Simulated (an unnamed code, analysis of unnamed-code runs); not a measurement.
## Lu_Ta (−2) in a 64-atom cell of LiTaF6 (R-3)

How does the lattice of LiTaF6 (R-3) respond to Lu_Ta at charge −2, and which states lie at the filling edge? The model is a cell of 64 host atoms with 1 Ta taken out and 1 Lu put in.

Program: the unnamed code. Level of theory: plane-wave PAW DFT, PBEsol; relaxation and single points of a defect supercell at fixed charge in a uniform background. Results are calculated unless marked as measured.

**1. Starting point**

The cell holds 64 atoms: 8 Li, 7 Ta, 48 F and 1 Lu. Cell: a = 11.134 Å, b = 11.134 Å, c = 11.134 Å, α = 60.0°, β = 60.0°, γ = 60.0°. It derives from LiTaF6 (space group R-3). Nearest the centre at fractional (0.500, 0.500, 0.500): Lu58 at 0.00 Å, F13 at 1.91 Å, F19 at 1.91 Å, F36 at 1.91 Å, F56 at 1.91 Å, F46 at 1.91 Å, F31 at 1.91 Å, Li9 at 3.94 Å. The cell carries charge −2.

Screening for the image-charge correction: ε∞ = 2.05, ε0 = 6.02, from a response run on this crystal (DFPT, PBEsol) at that run's own cell.

The cell's shortest repeat is 11.1 Å.

**2. Geometry, PBEsol**

Each atom starts 0.05 Å or so off its site in a random direction: a symmetric start keeps its symmetry, and would miss off-centre moves and Jahn–Teller distortions. Forces are taken at the zone centre alone. The cell holds 2 electrons more than the neutral one, with a uniform background that keeps it neutral on the whole.

Contents of qm2.relax_smeared/input.yaml:

```yaml
crystal:
  lattice:
    - [5.56337654, 3.21201698, 9.09339948]
    - [-5.56337654, 3.21201698, 9.09339948]
    - [0.0, -6.42403385, 9.09339952]
  atoms:
    - { symbol: Li, position: [0.25, 0.25, 0.25] }
    - { symbol: Ta, position: [0.0, 0.0, 0.0] }
    - { symbol: F, position: [0.37582076, 0.12111146, 0.38199118] }
    - { symbol: F, position: [0.12111146, 0.38199118, 0.37582076] }
    - { symbol: F, position: [0.38199118, 0.37582076, 0.12111146] }
    - { symbol: F, position: [0.12417924, 0.37888854, 0.11800882] }
    - { symbol: F, position: [0.37888854, 0.11800882, 0.12417924] }
    - { symbol: F, position: [0.11800882, 0.12417924, 0.37888854] }
    - { symbol: Li, position: [0.25, 0.25, 0.75] }
    - { symbol: Ta, position: [0.0, 0.0, 0.5] }
    - { symbol: F, position: [0.37582076, 0.12111146, 0.88199118] }
    - { symbol: F, position: [0.12111146, 0.38199118, 0.87582076] }
    - { symbol: F, position: [0.38199118, 0.37582076, 0.62111146] }
    - { symbol: F, position: [0.12417924, 0.37888854, 0.61800882] }
    - { symbol: F, position: [0.37888854, 0.11800882, 0.62417924] }
    - { symbol: F, position: [0.11800882, 0.12417924, 0.87888854] }
    - { symbol: Li, position: [0.25, 0.75, 0.25] }
    - { symbol: Ta, position: [0.0, 0.5, 0.0] }
    - { symbol: F, position: [0.37582076, 0.62111146, 0.38199118] }
    - { symbol: F, position: [0.12111146, 0.88199118, 0.37582076] }
    - { symbol: F, position: [0.38199118, 0.87582076, 0.12111146] }
    - { symbol: F, position: [0.12417924, 0.87888854, 0.11800882] }
    - { symbol: F, position: [0.37888854, 0.61800882, 0.12417924] }
    - { symbol: F, position: [0.11800882, 0.62417924, 0.37888854] }
    - { symbol: Li, position: [0.25, 0.75, 0.75] }
    - { symbol: Ta, position: [0.0, 0.5, 0.5] }
    - { symbol: F, position: [0.37582076, 0.62111146, 0.88199118] }
    - { symbol: F, position: [0.12111146, 0.88199118, 0.87582076] }
    - { symbol: F, position: [0.38199118, 0.87582076, 0.62111146] }
    - { symbol: F, position: [0.12417924, 0.87888854, 0.61800882] }
    - { symbol: F, position: [0.37888854, 0.61800882, 0.62417924] }
    - { symbol: F, position: [0.11800882, 0.62417924, 0.87888854] }
    - { symbol: Li, position: [0.75, 0.25, 0.25] }
    - { symbol: Ta, position: [0.5, 0.0, 0.0] }
    - { symbol: F, position: [0.87582076, 0.12111146, 0.38199118] }
    - { symbol: F, position: [0.62111146, 0.38199118, 0.37582076] }
    - { symbol: F, position: [0.88199118, 0.37582076, 0.12111146] }
    - { symbol: F, position: [0.62417924, 0.37888854, 0.11800882] }
    - { symbol: F, position: [0.87888854, 0.11800882, 0.12417924] }
    - { symbol: F, position: [0.61800882, 0.12417924, 0.37888854] }
    - { symbol: Li, position: [0.75, 0.25, 0.75] }
    - { symbol: Ta, position: [0.5, 0.0, 0.5] }
    - { symbol: F, position: [0.87582076, 0.12111146, 0.88199118] }
    - { symbol: F, position: [0.62111146, 0.38199118, 0.87582076] }
    - { symbol: F, position: [0.88199118, 0.37582076, 0.62111146] }
    - { symbol: F, position: [0.62417924, 0.37888854, 0.61800882] }
    - { symbol: F, position: [0.87888854, 0.11800882, 0.62417924] }
    - { symbol: F, position: [0.61800882, 0.12417924, 0.87888854] }
    - { symbol: Li, position: [0.75, 0.75, 0.25] }
    - { symbol: Ta, position: [0.5, 0.5, 0.0] }
    - { symbol: F, position: [0.87582076, 0.62111146, 0.38199118] }
    - { symbol: F, position: [0.62111146, 0.88199118, 0.37582076] }
    - { symbol: F, position: [0.88199118, 0.87582076, 0.12111146] }
    - { symbol: F, position: [0.62417924, 0.87888854, 0.11800882] }
    - { symbol: F, position: [0.87888854, 0.61800882, 0.12417924] }
    - { symbol: F, position: [0.61800882, 0.62417924, 0.37888854] }
    - { symbol: Li, position: [0.75, 0.75, 0.75] }
    - { symbol: Lu, position: [0.5, 0.5, 0.5] }
    - { symbol: F, position: [0.87582076, 0.62111146, 0.88199118] }
    - { symbol: F, position: [0.62111146, 0.88199118, 0.87582076] }
    - { symbol: F, position: [0.88199118, 0.87582076, 0.62111146] }
    - { symbol: F, position: [0.62417924, 0.87888854, 0.61800882] }
    - { symbol: F, position: [0.87888854, 0.61800882, 0.62417924] }
    - { symbol: F, position: [0.61800882, 0.62417924, 0.87888854] }
  host:
    repeats: [2, 2, 2]
    atoms:
      - { symbol: Li, position: [0.5, 0.5, 0.5] }
      - { symbol: Ta, position: [0.0, 0.0, 0.0] }
      # ... 6 more atoms of the perfect host
total_charge: -2
basis:
  ecutwfc: 420
  xc_grid: 2
hamiltonian:
  xc: pbesol
kpoints:
  mp_grid: { grid: [1, 1, 1] }
scf:
  occupations: { method: fermi_dirac, width: 0.01 }
  max_iter: 60
output:
  forces: true
  charged_corrections:
    epsilon: 2.05
    static_epsilon: 6.02
    defect_position: [0.5, 0.5, 0.5]
relax:
  f_tol: 0.01
  max_steps: 80
  random_displacement: { amplitude: 0.05, seed: 4512 }
checkpoint:
  write: "../qm2.relax_smeared.run"
  compress: false
  write_wavefunctions: true
  write_every: 100000
```

The run is started by

```console
dft run input.yaml --threads 4 --pin off --max-ram 7536MiB --backend cpu --events-out ev --progress --plain --runs-dir out
```

Numbers of over 12 decimals in the logs are rounded to 6 here.

What it wrote:

```text
[... repeated set-up lines and file paths are left out, and long positions are rounded to six places ...]
Engine: dft, aarch64-unknown-linux-gnu
Pseudopotentials: kind: paw
Pseudopotential: Li, paw, valence charge 3, recommended cutoff 420 eV (normal), Li.paw
Pseudopotential: Ta, paw, valence charge 13, recommended cutoff 420 eV (normal), Ta.paw
Pseudopotential: F, paw, valence charge 7, recommended cutoff 420 eV (normal), F.paw
Pseudopotential: Lu, paw, valence charge 25, recommended cutoff 420 eV (normal), Lu.paw
Functional definition: PBEsol
  exchange = pbesol_x
  correlation = pbesol_c
Crystal: 64 atoms, lattice volume = 974.976 Å³
Basis set: ecut = 420 eV, 19063 PW (Γ), exchange–correlation on 150×150×150 points (8 copies of the dense FFT grid, shifted against one another)
Bands: 303, of which v1, the nominal top of the filled ones, is band 239 counted from 1 (238 counted from 0)
Symmetry: 1 space group operations
k-points: 1
Non-local potential: Li, projectors of the file, l = 0: 3, l = 1: 2, l = 2: 1
Non-local potential: Ta, projectors of the file, l = 0: 3, l = 1: 2, l = 2: 2, l = 3: 1
Non-local potential: F, projectors of the file, l = 0: 2, l = 1: 2, l = 2: 1
Non-local potential: Lu, projectors of the file, l = 0: 3, l = 1: 2, l = 2: 2, l = 3: 3
PAW form: soft (Blöchl's): semilocal exchange-correlation on the pseudo side does not see the compensation charge
PAW frozen core: Ta, regenerated for the run's functional, and the local potential with it (the file was generated under x = pbe(κ = 0.804, μ = 0.219515), c = pbe(β = 0.066725))
PAW frozen core: F, regenerated for the run's functional, and the local potential with it (the file was generated under x = pbe(κ = 0.804, μ = 0.219515), c = pbe(β = 0.066725))
PAW frozen core: Lu, regenerated for the run's functional, and the local potential with it (the file was generated under x = pbe(κ = 0.804, μ = 0.219515), c = pbe(β = 0.066725))
PAW one-centre angular grid: Li, 110 points (default); XC on 64 Gauss nodes
PAW one-centre angular grid: Ta, 590 points (default); XC on 64 Gauss nodes
PAW one-centre angular grid: F, 110 points (default); XC on 64 Gauss nodes
PAW one-centre angular grid: Lu, 590 points (default); XC on 64 Gauss nodes
Initial density: superposition of atomic densities (neutral atoms scaled as one to the charged cell's electrons: chi_scale 0, normalization atom), corrected by the library's trained network
Initial wavefunctions: pseudopotential atomic-orbital guess
Functional: x = pbesol(κ = 0.804, μ = 0.123457), c = pbesol(β = 0.046)
SCF iter   1: F=—  HF=-123364.791541 eV  |F-HF|=—  |Δ(HF+E_count)|=         —  Δρ=2.31e-2  dr2=4.31e0  ethr=1.77e-3  ⟨swp⟩=5.0  Hψ=1088  notcnv=0  defer=16
preconditioner: auto → Resta (q_TF=auto, 2.423 Å⁻¹)  ε∞=3.4  [insulator: Δε(μ)=0.642 eV  Ē_g=15.468 eV  σ=0.010 eV  W_gap=1.00  n_scr=258 (ndim 8)  ℏωp=23.9 eV  f_vac=0.289  D(μ)=0.00/eV (n_scr^D=0)  ε∞_Penn≈3.4]
SCF iter   2: F=—  HF=-123366.690633 eV  |F-HF|=—  |Δ(HF+E_count)|=    1.90e0  Δρ=1.93e-1  dr2=5.24e2  ethr=9.01e-4  ⟨swp⟩=3.0  Hψ=512  notcnv=0  defer=53  recentre
SCF iter   3: F=—  HF=-123364.392806 eV  |F-HF|=—  |Δ(HF+E_count)|=    2.30e0  Δρ=1.73e-2  dr2=2.95e0  ethr=9.01e-4  ⟨swp⟩=2.0  Hψ=461  notcnv=0  defer=44
SCF iter   4: F=—  HF=-123364.125655 eV  |F-HF|=—  |Δ(HF+E_count)|=   2.67e-1  Δρ=1.32e-2  dr2=2.18e0  ethr=6.17e-4  ⟨swp⟩=1.0  Hψ=349  notcnv=0  defer=46
SCF iter   5: F=—  HF=-123363.752955 eV  |F-HF|=—  |Δ(HF+E_count)|=   3.73e-1  Δρ=7.90e-3  dr2=1.27e0  ethr=4.55e-4  ⟨swp⟩=3.0  Hψ=839  notcnv=0  defer=53
SCF iter   6: F=—  HF=-123363.603815 eV  |F-HF|=—  |Δ(HF+E_count)|=   1.49e-1  Δρ=8.38e-3  dr2=1.02e0  ethr=2.66e-4  ⟨swp⟩=3.0  Hψ=845  notcnv=0  defer=54
SCF iter   7: F=—  HF=-123363.543092 eV  |F-HF|=—  |Δ(HF+E_count)|=   6.07e-2  Δρ=7.87e-3  dr2=8.76e-1  ethr=2.13e-4  ⟨swp⟩=1.0  Hψ=249  notcnv=0  defer=54
SCF iter   8: F=—  HF=-123363.480912 eV  |F-HF|=—  |Δ(HF+E_count)|=   6.22e-2  Δρ=7.03e-3  dr2=7.24e-1  ethr=1.83e-4  ⟨swp⟩=1.0  Hψ=349  notcnv=0  defer=54
SCF iter   9: F=—  HF=-123363.443194 eV  |F-HF|=—  |Δ(HF+E_count)|=   3.77e-2  Δρ=6.60e-3  dr2=6.51e-1  ethr=1.52e-4  ⟨swp⟩=1.0  Hψ=249  notcnv=0  defer=54
SCF iter  10: F=—  HF=-123363.362851 eV  |F-HF|=—  |Δ(HF+E_count)|=   8.03e-2  Δρ=3.47e-2  dr2=1.68e1  ethr=1.36e-4  ⟨swp⟩=3.0  Hψ=592  notcnv=0  defer=53  recentre
SCF iter  11: F=—  HF=-123363.332681 eV  |F-HF|=—  |Δ(HF+E_count)|=   3.02e-2  Δρ=3.46e-3  dr2=2.51e-1  ethr=1.36e-4  ⟨swp⟩=3.0  Hψ=371  notcnv=0  defer=42
SCF iter  12: F=—  HF=-123368.933507 eV  |F-HF|=—  |Δ(HF+E_count)|=    5.60e0  Δρ=3.75e-1  dr2=1.80e3  ethr=5.24e-5  ⟨swp⟩=3.0  Hψ=528  notcnv=0  defer=42  recentre
SCF iter  13: F=—  HF=-123363.410370 eV  |F-HF|=—  |Δ(HF+E_count)|=    5.52e0  Δρ=6.00e-2  dr2=4.91e1  ethr=5.24e-5  ⟨swp⟩=2.0  Hψ=591  notcnv=0  defer=42
SCF iter  14: F=—  HF=-123363.367059 eV  |F-HF|=—  |Δ(HF+E_count)|=   4.33e-2  Δρ=5.71e-3  dr2=4.87e-1  ethr=5.24e-5  ⟨swp⟩=2.0  Hψ=286  notcnv=0  defer=42
SCF iter  15: F=—  HF=-123363.325490 eV  |F-HF|=—  |Δ(HF+E_count)|=   4.16e-2  Δρ=5.24e-3  dr2=3.92e-1  ethr=5.24e-5  ⟨swp⟩=2.0  Hψ=353  notcnv=0  defer=42
SCF iter  16: F=—  HF=-123363.337434 eV  |F-HF|=—  |Δ(HF+E_count)|=   1.19e-2  Δρ=5.69e-3  dr2=4.32e-1  ethr=5.24e-5  ⟨swp⟩=1.0  Hψ=250  notcnv=0  defer=42
SCF iter  17: F=—  HF=-123363.342863 eV  |F-HF|=—  |Δ(HF+E_count)|=   5.43e-3  Δρ=5.89e-3  dr2=4.43e-1  ethr=5.24e-5  ⟨swp⟩=1.0  Hψ=250  notcnv=0  defer=42
SCF iter  18: F=—  HF=-123363.333298 eV  |F-HF|=—  |Δ(HF+E_count)|=   9.56e-3  Δρ=5.57e-3  dr2=3.93e-1  ethr=5.24e-5  ⟨swp⟩=1.0  Hψ=250  notcnv=0  defer=42
SCF iter  19: F=—  HF=-123363.331985 eV  |F-HF|=—  |Δ(HF+E_count)|=   1.31e-3  Δρ=5.53e-3  dr2=3.94e-1  ethr=5.24e-5  ⟨swp⟩=1.0  Hψ=349  notcnv=0  defer=42
SCF iter  20: F=—  HF=-123363.325170 eV  |F-HF|=—  |Δ(HF+E_count)|=   6.81e-3  Δρ=5.23e-3  dr2=3.34e-1  ethr=5.24e-5  ⟨swp⟩=1.0  Hψ=256  notcnv=0  defer=42
SCF iter  21: F=—  HF=-123363.319037 eV  |F-HF|=—  |Δ(HF+E_count)|=   6.13e-3  Δρ=2.47e-3  dr2=5.88e-2  ethr=5.24e-5  ⟨swp⟩=1.0  Hψ=256  notcnv=0  defer=42
SCF iter  22: F=—  HF=-123363.367862 eV  |F-HF|=—  |Δ(HF+E_count)|=   4.88e-2  Δρ=5.91e-2  dr2=5.05e1  ethr=1.23e-5  ⟨swp⟩=2.0  Hψ=489  notcnv=0  defer=43  recentre
SCF iter  23: F=—  HF=-123363.313241 eV  |F-HF|=—  |Δ(HF+E_count)|=   5.46e-2  Δρ=4.43e-3  dr2=2.84e-1  ethr=1.23e-5  ⟨swp⟩=2.0  Hψ=351  notcnv=0  defer=42
SCF iter  24: F=—  HF=-123363.319320 eV  |F-HF|=—  |Δ(HF+E_count)|=   6.08e-3  Δρ=4.89e-3  dr2=3.55e-1  ethr=1.23e-5  ⟨swp⟩=2.0  Hψ=260  notcnv=0  defer=42
[...]
relax step   3: F+E_penalty+E_count = -123368.55138837 eV  Δ(F+E_penalty+E_count) = -7.304e-1 eV  max|allowed force component| = 3.102e-1 eV/Å  Δτ_max = 0.0928 Å  (7 SCF iters, dr2 threshold 1.00e-4 eV, accepted)
relax step   4: F+E_penalty+E_count = -123368.67602701 eV  Δ(F+E_penalty+E_count) = -1.246e-1 eV  max|allowed force component| = 1.313e-1 eV/Å  Δτ_max = 0.2000 Å  (8 SCF iters, dr2 threshold 6.01e-6 eV, accepted)
relax step   5: F+E_penalty+E_count = -123368.81157980 eV  Δ(F+E_penalty+E_count) = -1.356e-1 eV  max|allowed force component| = 7.237e-2 eV/Å  Δτ_max = 0.2000 Å  (9 SCF iters, dr2 threshold 1.08e-6 eV, accepted)
relax step   6: F+E_penalty+E_count = -123368.86540050 eV  Δ(F+E_penalty+E_count) = -5.382e-2 eV  max|allowed force component| = 8.327e-2 eV/Å  Δτ_max = 0.1957 Å  (9 SCF iters, dr2 threshold 9.39e-7 eV, accepted)
relax step   7: F+E_penalty+E_count = -123368.88386091 eV  Δ(F+E_penalty+E_count) = -1.846e-2 eV  max|allowed force component| = 4.772e-2 eV/Å  Δτ_max = 0.0873 Å  (7 SCF iters, dr2 threshold 2.11e-6 eV, accepted)
relax step   8: F+E_penalty+E_count = -123368.88678548 eV  Δ(F+E_penalty+E_count) = -2.925e-3 eV  max|allowed force component| = 6.958e-2 eV/Å  Δτ_max = 0.0824 Å  (8 SCF iters, dr2 threshold 7.48e-7 eV, accepted)
relax step   9: F+E_penalty+E_count = -123368.88801371 eV  Δ(F+E_penalty+E_count) = -1.228e-3 eV  max|allowed force component| = 3.514e-2 eV/Å  Δτ_max = 0.0176 Å  (6 SCF iters, dr2 threshold 1.59e-6 eV, accepted)
relax step  10: F+E_penalty+E_count = -123368.88897865 eV  Δ(F+E_penalty+E_count) = -9.649e-4 eV  max|allowed force component| = 1.755e-3 eV/Å  Δτ_max = 0.0147 Å  (7 SCF iters, dr2 threshold 3.15e-7 eV, accepted)
relax step  11: F+E_penalty+E_count = -123368.88897868 eV  Δ(F+E_penalty+E_count) = -2.576e-8 eV  max|allowed force component| = 1.736e-3 eV/Å  Δτ_max = 0.0000 Å  (2 SCF iters, accepted)
relax step  12: F+E_penalty+E_count = -123368.88915389 eV  Δ(F+E_penalty+E_count) = -1.752e-4 eV  max|allowed force component| = 5.897e-3 eV/Å  Δτ_max = 0.0109 Å  (7 SCF iters, accepted)
relax step  13: F+E_penalty+E_count = -123368.88926716 eV  Δ(F+E_penalty+E_count) = -1.133e-4 eV  max|allowed force component| = 8.810e-3 eV/Å  Δτ_max = 0.0120 Å  (7 SCF iters, accepted)
SCF iter   1: F=—  HF=-123368.887322 eV  |F-HF|=—  |Δ(HF+E_count)|=         —  Δρ=7.39e-4  dr2=1.75e-3  ethr=4.04e-6  ⟨swp⟩=5.0  Hψ=847  notcnv=0  defer=42
SCF iter   2: F=—  HF=-123368.887173 eV  |F-HF|=—  |Δ(HF+E_count)|=   1.50e-4  Δρ=3.47e-4  dr2=3.13e-4  ethr=3.65e-7  ⟨swp⟩=2.0  Hψ=532  notcnv=0  defer=42
SCF iter   3: F=—  HF=-123368.887245 eV  |F-HF|=—  |Δ(HF+E_count)|=   7.18e-5  Δρ=8.76e-5  dr2=2.62e-5  ethr=6.55e-8  ⟨swp⟩=2.0  Hψ=493  notcnv=0  defer=42
SCF iter   4: F=—  HF=-123368.889330 eV  |F-HF|=—  |Δ(HF+E_count)|=   2.09e-3  Δρ=5.05e-5  dr2=1.51e-5  ethr=5.48e-9  ⟨swp⟩=3.0  Hψ=494  notcnv=0  defer=42
SCF iter   5: F=—  HF=-123368.889326 eV  |F-HF|=—  |Δ(HF+E_count)|=   3.66e-6  Δρ=6.60e-6  dr2=3.94e-7  ethr=3.16e-9  ⟨swp⟩=2.0  Hψ=445  notcnv=0  defer=42
SCF iter   6: F=—  HF=-123368.889327 eV  |F-HF|=—  |Δ(HF+E_count)|=   3.70e-7  Δρ=3.79e-6  dr2=8.86e-8  ethr=2.09e-11  ⟨swp⟩=5.0  Hψ=1246  notcnv=0
SCF iter   7: F=-123368.889327 eV  HF=-123368.889327 eV  |F-HF|=2.42e-9  |Δ(HF+E_count)|=   8.61e-8  Δρ=1.53e-6  dr2=1.38e-8  ethr=1.85e-11  ⟨swp⟩=5.0  Hψ=1141  notcnv=0
SCF 14 converged in 7 iterations: F = -123368.889327 eV  dr2 = 1.38e-8
relax step  14: F+E_penalty+E_count = -123368.88932676 eV  Δ(F+E_penalty+E_count) = -5.959e-5 eV  max|allowed force component| = 5.908e-3 eV/Å  Δτ_max = 0.0123 Å  (7 SCF iters, accepted)
NSCF: frozen V_eff on 1 k-points
the band table was solved once a step of the walk had ended and its energy, with any forces and stress, was formed, with the checks that follow a solve (1156 applications of the Hamiltonian). They found nothing against the state; [...]
SCF converged after 7 iterations
Free energy (F): -123368.889327 eV
Harris-Foulkes:  -123368.889327 eV  (|F-HF|=2.42e-9)
Internal energy: -123368.889327 eV  (E = F + TS)
E sigma→0 (E₀):  -123368.889327 eV
Fermi energy:    3.638749 eV
--- Per-component energies (eV) ---
  E_band       = -5853.285799
  E_kinetic    = 13013.855493
  E_local      = -54836.413012  (includes V_loc(G=0)·N_el)
  E_nonlocal   = 3982.587783
  E_hartree    = 21170.975173
  E_xc         = -5581.531702
  E_vxc        = -6642.240052  (∫ρ·V_xc dr)
  E_paw        = -74619.636224  (= ΣΔE_a)
  E_vpaw       = -3713.125658  (= ΣTr[D̂ρ^β])
  E_aug_tail   = 0.098985  (compensation charges beyond the density's cutoff)
  E_ewald      = -26503.550763
  E_core_change = 4.724940  (= ΣΔE_core)
  E_smearing   = -0.000000  (= −TS)
  E_closure    = 0.000000  (closes the sum)
  E_deformation_potential = -19.869212  (in the stress; not in F)
  Σ components = -123368.889327   (vs F -123368.889327, Δ=0.00e0)
--- Forces (eV/Å), atoms counted from 1 ---
  atom   1  Li     0.00137999    -0.00113925     0.00088667
  atom   2  Ta    -0.00193746     0.00080312    -0.00190313
  [... 10 atoms left out ...]
  atom  13  F      0.00070049    -0.00152353     0.00240383
  [... 5 atoms left out ...]
  atom  19  F      0.00076010    -0.00266608     0.00590682
  [... 5 atoms left out ...]
  atom  25  Li     0.00124568    -0.00136316     0.00009005
  [... 5 atoms left out ...]
  atom  31  F     -0.00265096    -0.00003074    -0.00147811
  [... 4 atoms left out ...]
  atom  36  F      0.00029311     0.00037370     0.00294135
  [... 4 atoms left out ...]
  atom  41  Li    -0.00254475     0.00147153     0.00025275
  [... 4 atoms left out ...]
  atom  46  F      0.00328406    -0.00077497    -0.00248486
  [... 2 atoms left out ...]
  atom  49  Li    -0.00089626    -0.00015286     0.00124907
  [... 6 atoms left out ...]
  atom  56  F     -0.00101003     0.00125670    -0.00333216
  [... 1 atom left out ...]
  atom  58  Lu     0.00135361    -0.00102065     0.00162063
  [... 6 atoms left out ...]
  max |Σ_I F_I| component: 9.29e-5 eV/Å
--- Charged-cell corrections in eV (Makov–Payne, q = -2.000 e, ε = 6.020) ---
  F (periodic)     = -123368.889327  (uncorrected; the corrections below are reported, never added to it)
  E_corr1          = +1.393457  (monopole, q²α_M/2εL)
  F Makov-Payne    = -123367.495870  (F + E_corr1; no measured alignment; for a localised charge, not one spread in a band: unchecked)
  no potential alignment in this run, which stands beside a crystal: run the host's input off dft write-host-input, and read the two finished runs by dft place-levels (neither reads a slab, a wire or a sheet, whose cell leaves a vacuum)
--- Band table (eV) ---
  k-point 0: bands = ["-67.3265", "-67.3255", "-67.3253", "-67.3120", [... 295 left out ...] "12.3402", "12.3411", "12.3504", "13.4259"]
--- Relaxed structure (14 steps of the walk, 14 accepted, 0 SCFs on fresh bases) ---
  F+E_penalty+E_count = -123368.88932676 eV   max|allowed force component| = 5.908e-3 eV/Å
  atoms:
    - { symbol: Li, position: [0.249824, 0.250064, 0.249833] }
    - { symbol: Ta, position: [-0.000179, 0.000114, -0.000241] }
    [... 10 atoms left out ...]
    - { symbol: F, position: [0.419892, 0.319617, 0.626734] }
    [... 5 atoms left out ...]
    - { symbol: F, position: [0.319830, 0.626059, 0.420155] }
    [... 5 atoms left out ...]
    - { symbol: Li, position: [0.264118, 0.732618, 0.739797] }
    [... 5 atoms left out ...]
    - { symbol: F, position: [0.373524, 0.579794, 0.680461] }
    [... 4 atoms left out ...]
    - { symbol: F, position: [0.626370, 0.419770, 0.320086] }
    [... 4 atoms left out ...]
    - { symbol: Li, position: [0.740091, 0.263846, 0.732831] }
    [... 4 atoms left out ...]
    - { symbol: F, position: [0.680044, 0.373505, 0.580417] }
    [... 2 atoms left out ...]
    - { symbol: Li, position: [0.732439, 0.739811, 0.264203] }
    [... 6 atoms left out ...]
    - { symbol: F, position: [0.580016, 0.679913, 0.373885] }
    [... 1 atom left out ...]
    - { symbol: Lu, position: [0.499950, 0.499770, 0.500272] }
    [... 6 atoms left out ...]
```

Wall time 1.7 min (4 threads of Arm Neoverse V2, shared host); peak memory 1.4 GiB.

[end of part 1 of 2]

[Logs are printed without paths, hosts, clocks, repeated set-up lines and the standing remarks that a program may print on its own settings, such as how far it seeks lower states.]

[Hosts, paths, dates, database ids (printed as entryN), source tags and the programs' standing remarks are cut or masked in the printed files.]

[A defect's name tells the site on which it was built; relaxed atoms can leave that site.]

[For some hosts the program warned that the k-mesh of the response run may be too coarse for force constants and the static dielectric constant; such warnings are not shown here.]
